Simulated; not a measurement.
## Angle-resolved view of monolayer T-CdI2

Wanted: the bands by layer, the work function or ionisation potential, and valence spectra of monolayer T-CdI2. Spin–orbit coupling is left out of the bands unless a step names it.

Program: an electronic-structure code. Level of theory: DFT, LDA, plane-wave PAW, default files, scalar-relativistic, in the first sound run; inputs show where later runs differ. Results are calculated unless marked as measured.

### 1. The structure

Symmetry: P-3m1, No. 164, trigonal system. The conventional cell has a = 4.244 Å, b = 4.244 Å, c = 6.859 Å, α = 90.00°, β = 90.00°, γ = 120.00°. Nearest to I lie 3 Cd at 2.99 Å. Cd has 6 I at 2.99 Å nearest. Farther neighbours and most contacts between anions are not listed.

### 2. The crystal that the slab is cut from

The crystal itself, as given and without relaxation, is the reference for what the surface changes.

The input, input.yaml:

```yaml
crystal:
  lattice:
    - [4.244, 0.0, 0.0]
    - [-2.122, 3.6754118137, 0.0]
    - [0.0, 0.0, 6.859]
  atoms:
    - { symbol: I, position: [0.6666666667, 0.3333333333, 0.7508] }
    - { symbol: I, position: [0.3333333333, 0.6666666667, 0.2492] }
    - { symbol: Cd, position: [0.0, 0.0, 0.0] }
kpoints:
  mp_grid: { grid: [6, 6, 4] }
scf:
  occupations: { method: fermi_dirac, width: 0.02 }
  n_extra_bands: 12
hamiltonian:
  xc: lda
  pseudopotentials: { kind: paw }
output:
  forces: true
  stress: true
  efg: { contact_densities: true }
  dos:
    projected: true
    de: 0.05
    e_range: [-30, 12]
    nscf_kmesh: { grid: [12, 12, 6] }
```

Command:

```
$ dft run input.yaml --threads 2 --pin off --max-ram 4096MiB --backend cpu --events-out ev --progress --plain --runs-dir out
```

Numbers of over 12 decimals in the logs are rounded to 6 here.

Output:

```text
scf.n_extra_bands = 12 over 27 filled bands (N_el = 54.0): the run solves 39 bands
Cd, I: output.efg is read without spin–orbit coupling, which moves field gradients at and beside such atoms by some per cent and up to a factor of two; PAW files take it under magnetization.noncollinear and magnetization.spin_orbit
Engine: dft, aarch64-unknown-linux-gnu
Pseudopotentials: kind: paw
Pseudopotential: I, paw, valence charge 17, recommended cutoff 420 eV (normal), I.paw
Pseudopotential: Cd, paw, valence charge 20, recommended cutoff 420 eV (normal), Cd.paw
Functional definition: SPW92
  exchange = slater_x
  correlation = pw_c
Crystal: 3 atoms, lattice volume = 106.990 Å³
Basis set: ecut = 420 eV, 2081 PW (Γ)
Bands: 39, of which v1, the nominal top of the filled ones, is band 27 counted from 1 (26 counted from 0)
Symmetry: 12 space group operations
Space group: P-3m1 (ITA 164), of the structure as read, at distance tolerance 4.7e-5 Å
k-points: 24 of 144
Non-local potential: I, projectors of the file, l = 0: 2, l = 1: 2, l = 2: 2, l = 3: 2
Non-local potential: Cd, projectors of the file, l = 0: 3, l = 1: 2, l = 2: 2, l = 3: 1
PAW form: soft (Blöchl's): semilocal exchange-correlation on the pseudo side does not see the compensation charge
PAW frozen core: I, regenerated for the run's functional, and the local potential with it (the file was generated under x = pbe(κ = 0.804, μ = 0.219515), c = pbe(β = 0.066725))
PAW frozen core: Cd, regenerated for the run's functional, and the local potential with it (the file was generated under x = pbe(κ = 0.804, μ = 0.219515), c = pbe(β = 0.066725))
PAW one-centre angular grid: I, 590 points (default); XC on 64 Gauss nodes
PAW one-centre angular grid: Cd, 590 points (default); XC on 64 Gauss nodes
Initial density: superposition of atomic densities (neutral atoms: chi_scale 0, normalization atom), corrected by the library's trained network
Initial wavefunctions: pseudopotential atomic-orbital guess
Functional: x = slater, c = lda
SCF iter   1: F=—  HF=-22831.192208 eV  |F-HF|=—  |Δ(HF+E_count)|=         —  Δρ=6.02e-3  dr2=2.41e-2  ethr=1.77e-3  ⟨swp⟩=7.8  Hψ=4711  notcnv=0  defer=38
preconditioner: auto → Resta (q_TF=auto, 2.434 Å⁻¹)  ε∞=2.7  [insulator: Δε(μ)=2.191 eV  Ē_g=13.843 eV  σ=0.020 eV  W_gap=1.00  n_scr=22 (ndim 8)  ℏωp=18.3 eV  f_vac=0.132  D(μ)=0.00/eV (n_scr^D=0)  ε∞_Penn≈2.7]
SCF iter   2: F=—  HF=-22831.184750 eV  |F-HF|=—  |Δ(HF+E_count)|=   7.46e-3  Δρ=2.44e-3  dr2=3.93e-3  ethr=4.46e-5  ⟨swp⟩=2.3  Hψ=1553  notcnv=0  defer=138
SCF iter   3: F=—  HF=-22831.184141 eV  |F-HF|=—  |Δ(HF+E_count)|=   6.09e-4  Δρ=7.83e-4  dr2=4.04e-4  ethr=7.27e-6  ⟨swp⟩=2.0  Hψ=1030  notcnv=0  defer=138
SCF iter   4: F=—  HF=-22831.184111 eV  |F-HF|=—  |Δ(HF+E_count)|=   3.06e-5  Δρ=2.08e-4  dr2=3.11e-5  ethr=7.49e-7  ⟨swp⟩=2.2  Hψ=1150  notcnv=0  defer=138
SCF iter   5: F=—  HF=-22831.184123 eV  |F-HF|=—  |Δ(HF+E_count)|=   1.20e-5  Δρ=3.27e-5  dr2=1.10e-6  ethr=5.76e-8  ⟨swp⟩=2.4  Hψ=1235  notcnv=0  defer=138
SCF iter   6: F=-22831.184123 eV  HF=-22831.184123 eV  |F-HF|=5.40e-8  |Δ(HF+E_count)|=   4.70e-7  Δρ=1.01e-5  dr2=9.54e-8  ethr=1.85e-10  ⟨swp⟩=12.0  Hψ=4907  notcnv=0
SCF 1 converged in 6 iterations: F = -22831.184123 eV  dr2 = 9.54e-8
  greatest PAW one-centre occupation: 1.000 electrons in one spin orbital (limit 2), on the Cd atom at site 2 (counted from 0), in its partial waves of l = 0
NSCF: frozen V_eff on 100 k-points
SCF converged after 6 iterations
Free energy (F): -22831.184123 eV
Harris-Foulkes:  -22831.184123 eV  (|F-HF|=5.40e-8)
Internal energy: -22831.184123 eV  (E = F + TS)
E sigma→0 (E₀):  -22831.184123 eV
Fermi energy:    7.062235 eV
--- Per-component energies (eV) ---
  E_band       = -1271.129079
  E_kinetic    = 884.041680
  E_local      = -8394.828990  (includes V_loc(G=0)·N_el)
  E_nonlocal   = -130.144462
  E_hartree    = 4114.349173
  E_xc         = -429.352098
  E_vxc        = -477.678063  (∫ρ·V_xc dr)
  E_paw        = -13267.594970  (= ΣΔE_a)
  E_vpaw       = -1381.223654  (= ΣTr[D̂ρ^β])
  E_aug_tail   = 0.000168  (compensation charges beyond the density's cutoff)
  E_ewald      = -5609.983623
  E_core_change = 2.328999  (= ΣΔE_core)
  E_smearing   = -0.000000  (= −TS)
  E_closure    = -0.000000  (closes the sum)
  Σ components = -22831.184123   (vs F -22831.184123, Δ=0.00e0)
--- Forces (eV/Å), atoms counted from 1 ---
  atom   1  I      0.00000000    -0.00000000     0.22524073
  atom   2  I      0.00000000     0.00000000    -0.22524073
  atom   3  Cd     0.00000000    -0.00000000     0.00000000
  max |Σ_I F_I| component: 2.31e-18 eV/Å
--- Stress (GPa, compression-positive) ---
       -1.872043       0.000000      -0.000000
        0.000000      -1.872043       0.000000
        0.000000       0.000000      -1.759926
  P = ⅓ Tr σ = -1.8347 GPa (-18.347 kbar)
--- PAW observables at the nuclei: V_zz in 10²¹ V/m², potentials from the cell's mean, atoms counted from 1 ---
  atom   1  I  V_zz =    -5.721774   η = 0.0000   by run symmetry: allowed
            electrostatic potential = -8887.891018 V   contact ρ = 1597665.339161 e/Å³
  atom   2  I  V_zz =    -5.721774   η = 0.0000   by run symmetry: allowed
            electrostatic potential = -8887.891018 V   contact ρ = 1597665.339161 e/Å³
  atom   3  Cd V_zz =    +0.091607   η = 0.0000   by run symmetry: allowed
            electrostatic potential = -7703.579359 V   contact ρ = 1031708.272785 e/Å³
--- Band table (eV; the first three rows and the last of 24) ---
  k-point 0: bands = [... 23 lower, 5.6327, 5.7964, 5.7964, 5.8112, 8.1684, 10.2130, 12.1663, 12.1663, ... 8 higher]
  k-point 1: bands = [... 23 lower, 5.5557, 5.5557, 5.8859, 5.8859, 8.8180, 10.2427, 12.0582, 12.0582, ... 8 higher]
  k-point 2: bands = [... 23 lower, 5.5077, 5.5077, 5.9464, 5.9464, 9.3744, 10.2371, 11.9592, 11.9592, ... 8 higher]
  k-point 23: bands = [... 23 lower, 3.2463, 3.6146, 5.6843, 5.6843, 9.2814, 11.3286, 11.3286, 12.8577, ... 8 higher]
```

Run time: 19 s. Hardware: 2 threads of Arm Neoverse N1, shared host; peak memory 0.46 GiB.

In the SCF lines HF is the Harris–Foulkes energy and dr2 the Hartree energy of the density residual, in eV; the loop may stop once dr2 is under the threshold and the program's other checks hold. Hψ counts applications of the Hamiltonian.

This step gave:

* free energy: -22831.1841 eV
* Fermi energy: 7.062 eV
* symmetry operations: 12
* pressure: -1.835 GPa
* gap on the k-mesh: 2.213 eV
* zero of energy: valence-band maximum
* share of occupied states in no projected shell: 0.0097 of the occupied states in the window

Maxima picked by a test of local sharpness, so broad peaks and shoulders can be missing; peaks within 0.45 eV of a curve's cut are left out. Valence peaks, by row:

```
photon energy (eV)  binding energy (eV)  height (% of the maximum within 13 eV)  main shell  its share (%)
              21.2                7.387                                   36.15       Cd 4d           89.1
              21.2                3.687                                    30.1        I 5p          98.88
              21.2                1.487                                   73.36        I 5p          99.49
              21.2               0.4867                                     100        I 5p           99.5
                60                7.387                                     100       Cd 4d          99.91
               600                11.59                                   9.987        I 5s          85.87
               600                7.387                                     100       Cd 4d          99.36
               600                3.737                                   4.351        I 5p          57.35
               600               0.4367                                   9.666        I 5p          86.88
              1487                11.59                                   17.08        I 5s          91.11
              1487                7.387                                     100       Cd 4d          98.79
              1487                3.687                                   7.553        I 5p          65.38
              1487               0.4867                                   17.81        I 5p          92.68
              5415                11.59                                   93.67        I 5s          97.36
              5415                7.387                                     100       Cd 4d          94.21
              5415                3.687                                    30.4        I 5p          63.65
              5415                1.487                                   49.05        I 5p          96.76
              5415               0.4867                                   66.41        I 5p          97.42
```

The spectra weight each projected shell by its atomic cross section (Dirac–Hartree–Slater) and angular factor, for linear light with the analyser at 0° from the polarisation. Broadening, on top of any smearing of the DOS itself: a Gaussian of 0.6 eV and a Lorentzian of 0.2 eV plus 0.03 times the binding energy (full widths), Fermi edge at 20 K. Curves are cut 10 eV under the photon energy, above any shell that the free atom's threshold puts out of reach, or at the lower edge of the window: 10.5 eV at 21.2 eV, 13.7 eV at 60 eV, 13.7 eV at 600 eV, 13.7 eV at 1486.7 eV and 13.7 eV at 5414.7 eV. Dipole terms alone, which is rough above 3 keV; no background, satellites or final-state effects.

Share of each shell in the spectrum's area (%), by photon energy:

```
shell  21.2 eV  60 eV  600 eV  1486.7 eV  5414.7 eV
 I 5s      0.0    1.7     8.0       12.1       30.6
 I 5p     87.5    2.2    14.8       24.0       40.8
Cd 5s      0.0    0.2     0.7        1.0        2.5
Cd 4d     12.3   95.9    76.4       62.8       26.0
```

### 3. Relaxing the atoms

System of this step: CdI2. The cell holds 3 atoms: 2 I and 1 Cd. Cell: a = 4.244 Å, b = 4.244 Å, c = 18.419 Å, α = 90.0°, β = 90.0°, γ = 120.0°. It derives from CdI2. How the cell was made: sheets cut from a layered crystal; 1 sheet. Regions: L1, 1 atom (1 I); L2, 1 atom (1 Cd); L3, 1 atom (1 I). Vacuum lies along c.

Levels and vacuum steps follow bond lengths, so the atoms are relaxed first. A dispersion term is on. Its parameters are those fitted for PBE, a rough choice beside LDA, which binds strongly by itself.

The input, input.yaml:

```yaml
crystal:
  lattice:
    - [4.244, 0.0, 0.0]
    - [-2.122, 3.675411814, 0.0]
    - [0.0, 0.0, 18.4185256]
  atoms:
    - { symbol: I, position: [0.333333333, 0.666666667, 0.592801283] }
    - { symbol: Cd, position: [0.0, 0.0, 0.5] }
    - { symbol: I, position: [0.666666667, 0.333333333, 0.407198717] }
kpoints:
  mp_grid: { grid: [6, 6, 1] }
scf:
  occupations: { method: fermi_dirac, width: 0.02 }
  n_extra_bands: 8
hamiltonian:
  xc: lda
  pseudopotentials: { kind: paw }
  dispersion: d3bj
output:
  forces: true
  write_potential: true
  volumetric_format: []
relax:
  f_tol: 0.03
  max_steps: 45
```

Output:

```text
Warning: the engine holds no damping parameters fitted to this dispersion correction and functional, so the run takes those fitted to pbe (hamiltonian.dispersion, under Limitations)
[...]
Crystal: 3 atoms, lattice volume = 287.300 Å³
Basis set: ecut = 420 eV, 5563 PW (Γ)
Bands: 35, of which v1, the nominal top of the filled ones, is band 27 counted from 1 (26 counted from 0)
Symmetry: 12 space group operations
[...]
k-points: 7 of 36
[...]
SCF iter   1: F=—  HF=-22831.827774 eV  |F-HF|=—  |Δ(HF+E_count)|=         —  Δρ=3.86e-3  dr2=3.48e-2  ethr=1.77e-3  ⟨swp⟩=12.3  Hψ=1400  notcnv=0
[...]
SCF iter   6: F=-22831.818170 eV  HF=-22831.818170 eV  |F-HF|=6.89e-8  |Δ(HF+E_count)|=   2.22e-9  Δρ=6.69e-6  dr2=1.70e-7  ethr=1.92e-9  ⟨swp⟩=8.0  Hψ=1614  notcnv=0
SCF 1 converged in 6 iterations: F = -22831.818170 eV  dr2 = 1.70e-7
[...]
relax step   1: F+E_penalty+E_count = -22831.81816980 eV  Δ(F+E_penalty+E_count) = +0.000e0 eV  max|allowed force component| = 3.802e-1 eV/Å  Δτ_max = 0.0000 Å  (6 SCF iters, dr2 threshold 2.25e-5 eV, accepted)
[...]
iter 1 solved again at ethr=1.35e-5 eV; its pass at ethr=3.10e-3 eV (dr2=7.31e-3 eV) is discarded
SCF iter   1: F=—  HF=-22831.833153 eV  |F-HF|=—  |Δ(HF+E_count)|=         —  Δρ=2.24e-3  dr2=1.13e-2  ethr=1.35e-5  ⟨swp⟩=2.1  Hψ=1119  notcnv=0  defer=18
eigensolver tolerance schedule calibrated: the retry pair's looser diagonalisation under-reported the residual by θ = 0.35 (0.15/decade); ethr = c·dr2/N_el runs at the constant in force after the calibration composes with the one it found (an armed cap, an earlier calibration), c = 4.4e-2
[...]
SCF iter   2: F=—  HF=-22831.830198 eV  |F-HF|=—  |Δ(HF+E_count)|=   2.96e-3  Δρ=1.08e-3  dr2=1.89e-3  ethr=9.28e-6  ⟨swp⟩=2.9  Hψ=348  notcnv=0  defer=18
[...]
SCF iter   5: F=-22831.829656 eV  HF=-22831.829656 eV  |F-HF|=6.46e-7  |Δ(HF+E_count)|=   1.18e-6  Δρ=2.45e-5  dr2=1.47e-6  ethr=7.39e-9  ⟨swp⟩=11.0  Hψ=1926  notcnv=0
SCF 2 converged in 5 iterations: F = -22831.829656 eV  dr2 = 1.47e-6
relax step   2: F+E_penalty+E_count = -22831.82965583 eV  Δ(F+E_penalty+E_count) = -1.149e-2 eV  max|allowed force component| = 3.183e-1 eV/Å  Δτ_max = 0.1286 Å  (5 SCF iters, dr2 threshold 9.03e-6 eV, accepted)
SCF iter   1: F=—  HF=-22831.847579 eV  |F-HF|=—  |Δ(HF+E_count)|=         —  Δρ=1.12e-3  dr2=2.34e-3  ethr=4.76e-5  ⟨swp⟩=6.1  Hψ=785  notcnv=0  defer=18
[...]
SCF iter   4: F=-22831.846642 eV  HF=-22831.846643 eV  |F-HF|=1.32e-6  |Δ(HF+E_count)|=   7.41e-6  Δρ=3.16e-5  dr2=3.57e-6  ethr=1.17e-8  ⟨swp⟩=9.4  Hψ=1752  notcnv=0
SCF 3 converged in 4 iterations: F = -22831.846642 eV  dr2 = 3.57e-6
relax step   3: F+E_penalty+E_count = -22831.84664188 eV  Δ(F+E_penalty+E_count) = -1.699e-2 eV  max|allowed force component| = 3.482e-2 eV/Å  Δτ_max = 0.0612 Å  (4 SCF iters, dr2 threshold 6.33e-6 eV, accepted)
SCF iter   1: F=—  HF=-22831.847054 eV  |F-HF|=—  |Δ(HF+E_count)|=         —  Δρ=1.08e-4  dr2=2.97e-5  ethr=4.59e-7  ⟨swp⟩=3.4  Hψ=608  notcnv=0  defer=18
[...]
SCF iter   4: F=-22831.846862 eV  HF=-22831.846862 eV  |F-HF|=3.78e-9  |Δ(HF+E_count)|=   1.36e-7  Δρ=3.26e-6  dr2=1.66e-8  ethr=1.85e-10  ⟨swp⟩=10.0  Hψ=1489  notcnv=0
SCF 4 converged in 4 iterations: F = -22831.846862 eV  dr2 = 1.66e-8
relax step   4: F+E_penalty+E_count = -22831.84686238 eV  Δ(F+E_penalty+E_count) = -2.205e-4 eV  max|allowed force component| = 3.478e-5 eV/Å  Δτ_max = 0.0063 Å  (4 SCF iters, accepted)
NSCF: frozen V_eff on 7 k-points
the band table was solved once a step of the walk had ended and its energy, with any forces and stress, was formed, with the checks that follow a solve (1381 applications of the Hamiltonian). They found nothing against the state; the energy, forces and stress were not computed again (output.eigenvalues in the input reference)
WARN: The output density's exchange-correlation potential varies sharply where the density is thin. Do not read a vacuum level from v_tot or v_xc, or from such a field of the output density. On a cell that repeats whose density bears no net charge and no dipole along the vacuum's axis use v_es (v_loc + v_h of the components); under efield.dipole_correction with no amplitude use v_es + v_field, which holds any externa [...]
SCF converged after 4 iterations
Free energy (F): -22831.846862 eV
[...]
Internal energy: -22831.846862 eV  (E = F + TS)
E sigma→0 (E₀):  -22831.846862 eV
Fermi energy:    -0.660260 eV
[...]
--- Forces (eV/Å), atoms counted from 1 ---
  atom   1  I      0.00000000     0.00000000    -0.00003478
  atom   2  Cd     0.00000000    -0.00000000     0.00000000
  atom   3  I     -0.00000000    -0.00000000     0.00003478
  max |Σ_I F_I| component: 4.63e-18 eV/Å
--- Band table (eV; the first three rows and the last of 7) ---
  k-point 0: bands = [... 23 lower, -2.2643, -2.2643, -1.9245, -1.9245, 0.9431, 2.3752, 4.2004, 4.2074, ... 4 higher]
  k-point 1: bands = [... 23 lower, -2.6429, -2.6188, -2.5240, -1.9100, 1.4969, 3.0520, 3.8424, 4.3495, ... 4 higher]
  k-point 2: bands = [... 23 lower, -3.3602, -3.1907, -2.3276, -2.0059, 0.9799, 3.2335, 4.3210, 5.0968, ... 4 higher]
  k-point 6: bands = [... 23 lower, -4.3733, -3.9909, -2.4156, -2.4156, 1.3779, 4.4205, 4.4205, 5.8188, ... 4 higher]
--- Relaxed structure (4 steps of the walk, 4 accepted, 0 SCFs on fresh bases) ---
  F+E_penalty+E_count = -22831.84686238 eV   max|allowed force component| = 3.478e-5 eV/Å
  atoms:
    - { symbol: I, position: [0.333333, 0.666667, 0.588800] }
    - { symbol: Cd, position: [0, 0, 0.500000] }
    - { symbol: I, position: [0.666667, 0.333333, 0.411200] }
```

Run time: 12 s. Hardware: 2 threads; peak memory 0.48 GiB.

Step by step:

```
step  energy less that of the first step (eV)  largest force component (eV/Å)
   1                                   0.0000                          0.3802
   2                                  -0.0115                          0.3183
   3                                  -0.0285                          0.0348
   4                                  -0.0287                          0.0000
```

The run keeps the 12 symmetry operations that it works with, so distortions that break them were not tested.

The atoms that moved most (Å):

```
atom     dx     dy      dz  length
  I3  0.000  0.000   0.074   0.074
  I1  0.000  0.000  -0.074   0.074
```

Final coordinates:

```xyz
3
Lattice="4.2440 0.0000 0.0000 -2.1220 3.6754 0.0000 0.0000 0.0000 18.4185" Properties=species:S:1:pos:R:3
I     0.0000    2.4503   10.8448
Cd    0.0000    0.0000    9.2093
I     2.1220    1.2251    7.5737
```

Numbers from this step:

```yaml
free_energy: -22831.8469 eV
fermi_energy: -0.6603 eV
gap_on_the_k_mesh: 2.482 eV
ionisation_potential_upper_face: 6.535 eV
upper_vacuum_level_less_the_lowest_empty_level_kohn_sham_affinity: 4.053 eV
ionisation_potential_lower_face: 6.535 eV
```

The relaxation ends 9.6 meV an atom lower, with a largest force component of 3.5e-5 eV/Å.

(Continued in part 2 of 4.)

[Logs are printed without paths, hosts, clocks, repeated set-up lines and the standing remarks that a program may print on its own settings, such as how far it seeks lower states.]

[Hosts, paths, dates, database ids (printed as entryN), source tags and the programs' standing remarks are cut or masked in the printed files.]

[Maps of the electrostatic potential energy from the program leave out the sawtooth potential of an applied field or a dipole correction, so their vacuum need not be flat; work functions include it.]
